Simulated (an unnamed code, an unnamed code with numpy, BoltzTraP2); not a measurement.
# TlBr: band edges, effective masses and transport, part 2 of 2

Wanted: the gap, valleys, effective masses and constant-relaxation-time transport of TlBr.

unnamed code; DFT LDA, scalar-relativistic, plane waves, PAW.

So far, gap on the ground-state mesh (eV): step 2 (a first look on a coarse mesh) 1.95; step 3 (relaxation) 1.49; step 5 (tight relaxation) 1.49; step 6 (band mesh and path) 1.49; step 7 (effective masses) 1.49.

## (8) Boltzmann transport at constant relaxation time (continued)

Mean of the diagonal. The Seebeck coefficient by p-type doping:

| p-type doping (cm^-3) | 300 K (μV/K) | 600 K (μV/K) | 900 K (μV/K) |
| --- | --- | --- | --- |
| 1.0e17 | 658 | 756 | 810 |
| 1.0e18 | 460 | 558 | 622 |
| 3.0e18 | 367 | 464 | 528 |
| 1.0e19 | 267 | 361 | 425 |
| 3.0e19 | 181 | 270 | 333 |
| 1.0e20 | 104 | 179 | 237 |
| 3.0e20 | 57.4 | 112 | 161 |
| 1.0e21 | 33.1 | 69.2 | 105 |

Density of states against energy, zero at the valence-band maximum; read off at these points:

| energy (eV) | density of states (states/eV/cell) |
| --- | --- |
| -1.50 | 0.811 |
| -1.40 | 0.973 |
| -1.30 | 1.22 |
| -1.20 | 1.58 |
| -1.10 | 2.05 |
| -1.08 | 2.09 |
| -1.00 | 1.79 |
| -0.92 | 1.69 |
| -0.90 | 1.48 |
| -0.80 | 1.39 |
| -0.70 | 1.31 |
| -0.60 | 1.18 |
| -0.50 | 0.713 |
| -0.40 | 0.454 |
| -0.30 | 0.265 |
| -0.20 | 0.181 |
| -0.10 | 0.115 |
| 0.00 | 0.009 |
| 0.10 | 0 |
| 0.20 | 0 |
| 0.30 | 0 |
| 0.40 | 0 |
| 0.50 | 0 |
| 0.60 | 0 |
| 0.70 | 0 |
| 0.80 | 0 |
| 0.90 | 0 |
| 1.00 | 0 |
| 1.10 | 0 |
| 1.20 | 0 |
| 1.30 | 0 |
| 1.40 | 0 |
| 1.50 | 0.02 |
| 1.60 | 0.093 |
| 1.70 | 0.128 |
| 1.80 | 0.225 |
| 1.90 | 0.298 |
| 2.00 | 0.373 |
| 2.10 | 0.488 |
| 2.20 | 0.612 |
| 2.30 | 0.718 |
| 2.40 | 0.965 |
| 2.50 | 0.912 |
| 2.60 | 0.993 |
| 2.70 | 0.985 |
| 2.80 | 0.966 |
| 2.90 | 1.13 |
| 2.96 | 1.16 |

Settings: bands on 18×18×18 points, 1247 star functions (5 a point), sums on 108×108×108; no shift of the gap.

The thermal density-of-states mass of electrons, 0.68 mₑ, agrees with 0.66 mₑ from the curvature and the valley count.

## (9) The same bands in BoltzTraP2

A public code on the same bands checks the own sums.

This step: DFT LDA, scalar-relativistic, plane waves, PAW; rigid bands, constant relaxation time (BoltzTraP2 26.3.1).

The run is started by

```sh
> btp2 -vv -n 2 interpolate -m 5 -e -0.1 -E 0.1 boltztrap.boltztrap
> btp2 -vv -n 2 integrate interpolation.bt2 300:1000:300
```

The job ended after 4.4 s (2 threads of Intel Xeon Platinum 8488C (Sapphire Rapids), shared host; peak memory 0.79 GiB; 4.9 s of CPU time).

Resolved: 1.6 or more steps of the interpolation mesh to the thermal or Fermi wavevector, and some 400 points in the thermal shell; interpolated between the rows of .condtens and .halltens to the stated doping; x, y and z agree. Transport, by row:

| T (K) | doping (cm^-3, + holes) | mu - E_VBM (eV) | S x (uV/K) | sigma/tau x (1/(Ω m s)) | kappa_e/tau x (W/(m K s)) | R_H xyz, B along z (cm³/C) | resolved by the mesh |
| --- | --- | --- | --- | --- | --- | --- | --- |
| 300 | -1.00e21 | 1.924 | -28.2 | 7.08e19 | 5.20e14 | -0.00576 | no |
| 300 | -3.00e20 | 1.706 | -50.5 | 2.56e19 | 1.80e14 | -0.0202 | no |
| 300 | -1.00e20 | 1.595 | -89.6 | 9.28e18 | 6.28e13 | -0.0627 | no |
| 300 | -3.00e19 | 1.528 | -165 | 3.02e18 | 1.73e13 | -0.202 | no |
| 300 | -1.00e19 | 1.488 | -251.6 | 1.02e18 | 5.57e12 | -0.612 | no |
| 300 | -1.00e18 | 1.423 | -445.4 | 1.01e17 | 5.50e11 | -6.19 | no |
| 300 | 1.00e18 | 0.0743 | 454.8 | 8.62e16 | 4.82e11 | 6.24 | no |
| 300 | 1.00e19 | 0.0104 | 261.6 | 8.43e17 | 4.90e12 | 0.631 | no |
| 300 | 3.00e19 | -0.0277 | 178.2 | 2.44e18 | 1.51e13 | 0.213 | no |
| 300 | 1.00e20 | -0.0896 | 106.4 | 7.79e18 | 5.01e13 | 0.0624 | no |
| 300 | 3.00e20 | -0.1827 | 57.9 | 2.11e19 | 1.47e14 | 0.0199 | no |
| 300 | 1.00e21 | -0.3509 | 29.9 | 5.58e19 | 4.09e14 | 0.00532 | yes |
| 600 | -1.00e21 | 1.915 | -52.6 | 7.04e19 | 1.00e15 | -0.00571 | yes |
| 600 | -3.00e20 | 1.694 | -94.2 | 2.49e19 | 3.25e14 | -0.0202 | yes |
| 600 | -1.00e20 | 1.573 | -159 | 8.97e18 | 1.08e14 | -0.0617 | no |
| 600 | -3.00e19 | 1.485 | -249 | 2.80e18 | 3.18e13 | -0.206 | yes |
| 600 | -1.00e19 | 1.42 | -339.6 | 9.44e17 | 1.05e13 | -0.617 | yes |
| 600 | -1.00e18 | 1.297 | -536.2 | 9.49e16 | 1.04e12 | -6.17 | yes |
| 600 | 1.00e18 | 0.2063 | 557.4 | 7.69e16 | 8.84e11 | 6.25 | yes |
| 600 | 1.00e19 | 0.0844 | 361 | 7.64e17 | 8.87e12 | 0.625 | yes |
| 600 | 3.00e19 | 0.0215 | 270.6 | 2.26e18 | 2.66e13 | 0.208 | yes |
| 600 | 1.00e20 | -0.0608 | 179.8 | 7.28e18 | 8.87e13 | 0.0614 | no |
| 600 | 3.00e20 | -0.1649 | 112.5 | 2.01e19 | 2.63e14 | 0.0197 | yes |
| 600 | 1.00e21 | -0.3369 | 68.2 | 5.45e19 | 8.04e14 | 0.00524 | yes |
| 900 | -1.00e21 | 1.901 | -78.1 | 6.92e19 | 1.44e15 | -0.00565 | yes |
| 900 | -3.00e20 | 1.671 | -134 | 2.40e19 | 4.55e14 | -0.0201 | yes |
| 900 | -1.00e20 | 1.535 | -208.8 | 8.52e18 | 1.51e14 | -0.0613 | yes |
| 900 | -3.00e19 | 1.421 | -304.3 | 2.63e18 | 4.49e13 | -0.205 | yes |
| 900 | -1.00e19 | 1.33 | -396.5 | 8.83e17 | 1.49e13 | -0.616 | yes |
| 900 | -1.00e18 | 1.149 | -593.7 | 8.87e16 | 1.49e12 | -6.16 | yes |
| 900 | 1.00e18 | 0.3645 | 622.6 | 6.96e16 | 1.26e12 | 6.13 | yes |
| 900 | 1.00e19 | 0.184 | 425.5 | 6.93e17 | 1.25e13 | 0.612 | yes |
| 900 | 3.00e19 | 0.0945 | 333.2 | 2.06e18 | 3.75e13 | 0.203 | yes |
| 900 | 1.00e20 | -0.013 | 237.3 | 6.68e18 | 1.25e14 | 0.0602 | yes |
| 900 | 3.00e20 | -0.133 | 161.5 | 1.87e19 | 3.69e14 | 0.0194 | yes |
| 900 | 1.00e21 | -0.3127 | 104.5 | 5.26e19 | 1.13e15 | 0.00513 | yes |

Where its mesh resolves the carriers it lies within 4 µV/K of the own sums, in the mean over directions.

## (10) Outcome

```json
{
 "gap": "1.490 eV, direct",
 "valence-band maximum": "L",
 "conduction-band minimum": "L",
 "electron masses (mₑ)": "0.234, 0.274, 0.274",
 "electron valleys": "4",
 "hole masses (mₑ)": "0.288, 0.288, 0.308",
 "hole valleys": "4",
 "Seebeck coefficient at 300 K, n-type 1e19 cm⁻³ (x, y, z)": "-249, -249, -249 µV/K",
 "Seebeck coefficient at 300 K, p-type 1e19 cm⁻³ (x, y, z)": "267, 267, 267 µV/K"
}
```

What this shows: TlBr has a direct gap of 1.49 eV at this level, from L to L, with conductivity masses of 0.26 mₑ (from the curvature) for electrons and 0.29 mₑ for holes. At 1e20 cm⁻³ and 300 K the power factor over τ is about equal for electrons and holes. BoltzTraP2 and the finer own interpolation differ by 0 µV/K in the median over 23 shared points, 3 at most. Between 1e17 and 1e18 cm⁻³ the Seebeck coefficient of holes falls by 198 µV/K, the (k/e) ln 10 = 198 µV/K a decade of a non-degenerate gas. The Lorenz number goes from 1.84 there (1.86 for one parabolic band at constant τ) to 2.44 at 1e21 cm⁻³, near the degenerate limit of 2.44, in 1e-8 V²/K². Semilocal functionals usually give gaps that are too small, and light masses that are too light along with them. Spin–orbit coupling is left out, which can shift and split bands of the heavier elements.

[Launcher and loader lines and one remark on files are left out of these logs.]

[Logs are printed without paths, hosts, clocks, repeated set-up lines and the standing remarks that a program may print on its own settings, such as how far it seeks lower states.]

[Hosts, paths, dates, database ids (printed as entryN), source tags and the programs' standing remarks are cut or masked in the printed files.]
